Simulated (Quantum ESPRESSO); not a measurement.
## LiF (Fm-3m): phonons against volume

Aim: how the vibrations of LiF shift with volume, and the expansion that follows.

Experimental results on record:
- volume expansion coefficient 99.6 1e-6/K and heat capacity C_P per formula unit 42 J/mol/K near room temperature (given in “High-Throughput Prediction of Finite-Temperature Properties using the Quasi-Harmonic Approximation”, 2016, arXiv:1603.06924)
- volume expansion coefficient 106.5 1e-6/K near room temperature (given in “Descriptors for thermal expansion in solids”, 2017, arXiv:1701.03966)

Main program and level: Quantum ESPRESSO 7.5; DFT PBE+D3(BJ), scalar-relativistic, plane waves, GBRV ultrasoft pseudopotentials.

### Step 1. The starting structure

It takes space group Fm-3m (No. 225, cubic). The conventional cell has a = 4.028 Å, b = 4.028 Å, c = 4.028 Å, α = 90.00°, β = 90.00°, γ = 90.00°. Nearest to Li lie 6 F at 2.01 Å. F has 6 Li at 2.01 Å nearest. Farther neighbours and most contacts between anions are not listed.

### Step 2. A first coarse run

Before spending time, one coarse run tells the gap and the pressure of the starting cell.

Input file probe.in:

```
&CONTROL
  calculation = 'scf'
  prefix      = 'x'
  outdir      = './tmp'
  pseudo_dir  = './pseudo'
  tprnfor     = .true.
  tstress     = .true.
  verbosity   = 'high'
/
&SYSTEM
  ibrav           = 0
  nat             = 2
  ntyp            = 2
  ecutwfc         = 45.0
  ecutrho         = 270.0
  occupations     = 'smearing'
  smearing        = 'gaussian'
  degauss         = 0.01
  vdw_corr        = 'grimme-d3'
  dftd3_version   = 4
  dftd3_threebody = .false.
/
&ELECTRONS
  conv_thr         = 1.0d-07
  mixing_beta      = 0.7
  electron_maxstep = 100
/
ATOMIC_SPECIES
 Li      6.9400  Li.upf
 F      18.9984  F.upf
CELL_PARAMETERS angstrom
     0.000000000    2.014000000    2.014000000
     2.014000000    0.000000000    2.014000000
     2.014000000    2.014000000    0.000000000
ATOMIC_POSITIONS crystal
 Li     0.000000000   0.000000000   0.000000000
 F      0.500000000   0.500000000   0.500000000
K_POINTS automatic
 8 8 8 0 0 0
```

The run is started by

```bash
OMP_NUM_THREADS=1 mpirun -n 4 pw.x -nk 4 -in probe.in > probe.out
```

Output:

```text
Program PWSCF v.7.5

     This program is part of the open-source Quantum ESPRESSO suite
     for quantum simulation of materials; please cite
         "P. Giannozzi et al., J. Phys.:Condens. Matter 21 395502 (2009);
         "P. Giannozzi et al., J. Phys.:Condens. Matter 29 465901 (2017);
         "P. Giannozzi et al., J. Chem. Phys. 152 154105 (2020);
     in publications or presentations arising from this work. More details at

     Message from routine setup:
     using ibrav=0 with symmetry is DISCOURAGED, use correct ibrav instead

     G-vector sticks info
     --------------------
     sticks:   dense  smooth     PW     G-vecs:    dense   smooth      PW
     Sum         547     361    121                 8363     4573     893

     Using Slab Decomposition

     bravais-lattice index     =            0
     lattice parameter (alat)  =       5.3824  a.u.
     unit-cell volume          =     110.2567 (a.u.)^3
     number of atoms/cell      =            2
     number of atomic types    =            2
     number of electrons       =        10.00
     number of Kohn-Sham states=            9
     kinetic-energy cutoff     =      45.0000  Ry
     charge density cutoff     =     270.0000  Ry
     scf convergence threshold =      1.0E-07
     mixing beta               =       0.7000
     number of iterations used =            8  plain     mixing
     Exchange-correlation=  SLA  PW   PBX  PBC
                           (   1   4   3   4   0   0   0)

     celldm(1)=   5.382367  celldm(2)=   0.000000  celldm(3)=   0.000000
     celldm(4)=   0.000000  celldm(5)=   0.000000  celldm(6)=   0.000000

     crystal axes: (cart. coord. in units of alat)
               a(1) = (   0.000000   0.707107   0.707107 )
               a(2) = (   0.707107   0.000000   0.707107 )
               a(3) = (   0.707107   0.707107   0.000000 )

     reciprocal axes: (cart. coord. in units 2 pi/alat)
               b(1) = ( -0.707107  0.707107  0.707107 )
               b(2) = (  0.707107 -0.707107  0.707107 )
               b(3) = (  0.707107  0.707107 -0.707107 )

     PseudoPot. # 1 for Li read from file:
     ./pseudo/Li.upf
     Pseudo is Ultrasoft, Zval =  3.0
     Using radial grid of  751 points,  5 beta functions with:
                l(1) =   0
                l(2) =   0
                l(3) =   0
                l(4) =   1
                l(5) =   1
     Q(r) pseudized with 10 coefficients,  rinner =    1.150   1.150   1.150

     PseudoPot. # 2 for F  read from file:
     ./pseudo/F.upf
     Pseudo is Ultrasoft, Zval =  7.0
     Using radial grid of  799 points,  4 beta functions with:
                l(1) =   0
                l(2) =   0
                l(3) =   1
                l(4) =   1
     Q(r) pseudized with  8 coefficients,  rinner =    0.950   0.950   0.950

     atomic species   valence    mass     pseudopotential
     Li                3.00     6.94000     Li( 1.00)
     F                 7.00    18.99840     F ( 1.00)

     48 Sym. Ops., with inversion, found

                                    s                        frac. trans.

      isym =  1     identity

 cryst.   s( 1) = (     1          0          0      )
                  (     0          1          0      )
                  (     0          0          1      )

 cart.    s( 1) = (  1.0000000 -0.0000000  0.0000000 )
                  ( -0.0000000  1.0000000  0.0000000 )
                  ( -0.0000000  0.0000000  1.0000000 )

      isym =  2     180 deg rotation - cart. axis [0,0,1]

 cryst.   s( 2) = (     0          1         -1      )
                  (     1          0         -1      )
                  (     0          0         -1      )

 cart.    s( 2) = ( -1.0000000  0.0000000  0.0000000 )
                  (  0.0000000 -1.0000000  0.0000000 )
                  (  0.0000000 -0.0000000  1.0000000 )

      isym =  3     180 deg rotation - cart. axis [0,1,0]

 cryst.   s( 3) = (     0         -1          1      )
                  (     0         -1          0      )
                  (     1         -1          0      )

 cart.    s( 3) = ( -1.0000000 -0.0000000 -0.0000000 )
                  (  0.0000000  1.0000000 -0.0000000 )
                  (  0.0000000  0.0000000 -1.0000000 )

      isym =  4     180 deg rotation - cart. axis [1,0,0]

 cryst.   s( 4) = (    -1          0          0      )
                  (    -1          0          1      )
                  (    -1          1          0      )

 cart.    s( 4) = (  1.0000000  0.0000000 -0.0000000 )
                  ( -0.0000000 -1.0000000 -0.0000000 )
                  ( -0.0000000 -0.0000000 -1.0000000 )

      isym =  5     180 deg rotation - cart. axis [1,1,0]

 cryst.   s( 5) = (    -1          0          1      )
[...]
cart.    s( 5) = ( -0.0000000  1.0000000 -0.0000000 )
[...]
isym =  6     180 deg rotation - cart. axis [1,-1,0]

 cryst.   s( 6) = (     0         -1          0      )
[...]
cart.    s( 6) = (  0.0000000 -1.0000000 -0.0000000 )
[...]
isym =  7      90 deg rotation - cart. axis [0,0,-1]

 cryst.   s( 7) = (     0          1          0      )
[...]
cart.    s( 7) = (  0.0000000  1.0000000  0.0000000 )
[...]
isym =  8      90 deg rotation - cart. axis [0,0,1]

 cryst.   s( 8) = (     1          0         -1      )
[...]
cart.    s( 8) = ( -0.0000000 -1.0000000  0.0000000 )
[...]
isym =  9     180 deg rotation - cart. axis [1,0,1]

 cryst.   s( 9) = (    -1          1          0      )
[...]
cart.    s( 9) = (  0.0000000  0.0000000  1.0000000 )
[...]
isym = 10     180 deg rotation - cart. axis [-1,0,1]

 cryst.   s(10) = (     0          0         -1      )
[...]
cart.    s(10) = ( -0.0000000  0.0000000 -1.0000000 )
[...]
isym = 11      90 deg rotation - cart. axis [0,1,0]

 cryst.   s(11) = (     0          0          1      )
[...]
cart.    s(11) = ( -0.0000000 -0.0000000  1.0000000 )
[...]
isym = 12      90 deg rotation - cart. axis [0,-1,0]

 cryst.   s(12) = (     1         -1          0      )
[...]
cart.    s(12) = (  0.0000000 -0.0000000 -1.0000000 )
[...]
isym = 13     180 deg rotation - cart. axis [0,1,1]

 cryst.   s(13) = (     1          0          0      )
[...]
cart.    s(13) = ( -1.0000000  0.0000000 -0.0000000 )
[...]
occupation numbers
[...]
k =-0.0884-0.2652 0.2652 (   559 PWs)   bands (ev):

[...]
occupation numbers
[...]
k = 0.0000-0.1768 0.1768 (   559 PWs)   bands (ev):

[...]
occupation numbers
[...]
k = 0.3536 0.0000 0.0000 (   560 PWs)   bands (ev):

[...]
occupation numbers
[...]
k = 0.4419 0.0884-0.0884 (   562 PWs)   bands (ev):

[...]
occupation numbers
[...]
k =-0.1768-0.5303 0.5303 (   558 PWs)   bands (ev):

[...]
occupation numbers
[...]
k =-0.0884-0.4419 0.4419 (   562 PWs)   bands (ev):

[...]
occupation numbers
[...]
k = 0.0000-0.3536 0.3536 (   554 PWs)   bands (ev):

[...]
k = 0.5303-0.0000 0.0000 (   568 PWs)   bands (ev):

[...]
k =-0.0884-0.6187 0.6187 (   564 PWs)   bands (ev):

[...]
k = 0.0000-0.5303 0.5303 (   548 PWs)   bands (ev):

[...]
k =-0.7071 0.0000 0.0000 (   588 PWs)   bands (ev):

[...]
k = 0.3536 0.1768 0.0000 (   561 PWs)   bands (ev):

[...]
occupation numbers
[...]
k =-0.2652-0.4419 0.6187 (   560 PWs)   bands (ev):

[...]
occupation numbers
[...]
k =-0.1768-0.3536 0.5303 (   560 PWs)   bands (ev):

[...]
occupation numbers
[...]
k =-0.1768-0.5303 0.7071 (   567 PWs)   bands (ev):

[...]
occupation numbers
[...]
k =-0.0884-0.4419 0.6187 (   558 PWs)   bands (ev):

   -39.9324 -18.4650  -1.4888  -0.7536   0.1408  14.9912  16.1839  19.0511
    20.2517

     occupation numbers
     1.0000   1.0000   1.0000   1.0000   1.0000   0.0000   0.0000   0.0000
     0.0000

          k = 0.0000-0.3536 0.5303 (   561 PWs)   bands (ev):

   -39.9347 -18.5023  -1.1395  -0.9945   0.2803  14.4664  16.0836  19.5561
    20.1093

     occupation numbers
     1.0000   1.0000   1.0000   1.0000   1.0000   0.0000   0.0000   0.0000
     0.0000

          k =-0.7071 0.1768-0.0000 (   564 PWs)   bands (ev):

   -39.9305 -18.4194  -1.8755  -0.4631  -0.0297  15.7101  16.5926  18.3068
    20.5842

     occupation numbers
     1.0000   1.0000   1.0000   1.0000   1.0000   0.0000   0.0000   0.0000
     0.0000

          k =-0.7071 0.3536 0.0000 (   560 PWs)   bands (ev):

   -39.9299 -18.4329  -1.2061  -1.2061   0.0716  15.9244  15.9244  18.3021
    20.1131

     occupation numbers
     1.0000   1.0000   1.0000   1.0000   1.0000   0.0000   0.0000   0.0000
     0.0000

     the Fermi energy is     9.2922 ev

!    total energy              =     -63.39107515 Ry
     estimated scf accuracy    <       0.00000004 Ry
     smearing contrib. (-TS)   =      -0.00000000 Ry
     internal energy E=F+TS    =     -63.39107515 Ry

     The total energy is F=E-TS. E is the sum of the following terms:
     one-electron contribution =     -26.97915237 Ry
     hartree contribution      =      17.49880009 Ry
     xc contribution           =     -12.93622474 Ry
     ewald contribution        =     -40.94827666 Ry
     DFT-D3 Dispersion         =      -0.02622148 Ry

     convergence has been achieved in   6 iterations

     Forces acting on atoms (cartesian axes, Ry/au):

     atom    1 type  1   force =    -0.00000000   -0.00000000    0.00000000
     atom    2 type  2   force =     0.00000000   -0.00000000   -0.00000000
     The non-local contrib.  to forces
     atom    1 type  1   force =     0.00000000    0.00000000   -0.00000000
     atom    2 type  2   force =    -0.00000000    0.00000000    0.00000000
     The ionic contribution  to forces
     atom    1 type  1   force =     0.00000000    0.00000000    0.00000000
     atom    2 type  2   force =     0.00000000    0.00000000    0.00000000
     The local contribution  to forces
     atom    1 type  1   force =    -0.00000000   -0.00000000   -0.00000000
     atom    2 type  2   force =    -0.00000000   -0.00000000   -0.00000000
     The core correction contribution to forces
     atom    1 type  1   force =     0.00000000    0.00000000    0.00000000
     atom    2 type  2   force =     0.00000000    0.00000000    0.00000000
     The Hubbard contrib.    to forces
     atom    1 type  1   force =     0.00000000    0.00000000    0.00000000
     atom    2 type  2   force =     0.00000000    0.00000000    0.00000000
     The SCF correction term to forces
     atom    1 type  1   force =    -0.00000000    0.00000000   -0.00000000
     atom    2 type  2   force =    -0.00000000    0.00000000   -0.00000000

     DFT-D3 dispersion contribution to forces:
     atom    1 type  1   force =    -0.00000000   -0.00000000    0.00000000
     atom    2 type  2   force =     0.00000000    0.00000000   -0.00000000

     Total force =     0.000000     Total SCF correction =     0.000000

     DFT-D3 dispersion Force =     0.000000

     Computing stress (Cartesian axis) and pressure

          total   stress  (Ry/bohr**3)                   (kbar)     P=      -14.61
  -0.00009934  -0.00000000  -0.00000000          -14.61       -0.00       -0.00
   0.00000000  -0.00009934  -0.00000000            0.00      -14.61       -0.00
  -0.00000000  -0.00000000  -0.00009934           -0.00       -0.00      -14.61

     kinetic stress (kbar)  18939.48      0.00      0.00
                                0.00  18939.48      0.00
                                0.00      0.00  18939.48

     local   stress (kbar)  -3145.59      0.00      0.00
                                0.00  -3145.59      0.00
                                0.00      0.00  -3145.59

     nonloc. stress (kbar)    145.88     -0.00      0.00
                               -0.00    145.88      0.00
                                0.00      0.00    145.88

     hartree stress (kbar)   7782.33     -0.00     -0.00
                               -0.00   7782.33      0.00
                               -0.00      0.00   7782.33

     exc-cor stress (kbar)  -5489.54     -0.00     -0.00
                               -0.00  -5489.54      0.00
                               -0.00      0.00  -5489.54

     corecor stress (kbar)      0.00      0.00      0.00
                                0.00      0.00      0.00
                                0.00      0.00      0.00

     ewald   stress (kbar) -18211.14     -0.00      0.00
                               -0.00 -18211.14      0.00
                                0.00      0.00 -18211.14

     hubbard stress (kbar)      0.00      0.00      0.00
                                0.00      0.00      0.00
                                0.00      0.00      0.00

     DFT-D   stress (kbar)    -36.04     -0.00     -0.00
[...]
XDM     stress (kbar)      0.00      0.00      0.00
[...]
dft-nl  stress (kbar)      0.00      0.00      0.00
                                0.00      0.00      0.00
                                0.00      0.00      0.00

     TS-vdW  stress (kbar)      0.00      0.00      0.00
                                0.00      0.00      0.00
                                0.00      0.00      0.00

     MDB     stress (kbar)      0.00      0.00      0.00
                                0.00      0.00      0.00
                                0.00      0.00      0.00

     3D-RISM stress (kbar)      0.00      0.00      0.00
                                0.00      0.00      0.00
                                0.00      0.00      0.00

     Writing all to output data dir ./tmp/x.save/ :
     XML data file, charge density, pseudopotentials, collected wavefunctions

   JOB DONE.
```

Run time: 1.3 s. Hardware: 4 MPI ranks of Arm Neoverse V2, shared host.

This step gave:

- volume per atom: 8.169 Å³
- pressure: -1.461 GPa
- gap on the k-mesh: 9.067 eV

The start is under -1.5 GPa at this level and looks like an insulator or semiconductor on this mesh.

(Continued in part 2 of 9.)

[Logs are printed without paths, hosts, clocks, repeated set-up lines and the standing remarks that a program may print on its own settings, such as how far it seeks lower states.]

[Hosts, paths, dates, database ids (printed as entryN), source tags and the programs' standing remarks are cut or masked in the printed files.]

[A step with changed settings may run another functional than the one named; its input shows which.]

[Pressures of single members of a volume series are the stress at the run's cutoff; with an incomplete basis they can lie off −dE/dV of the same runs, and they are not shown converged.]
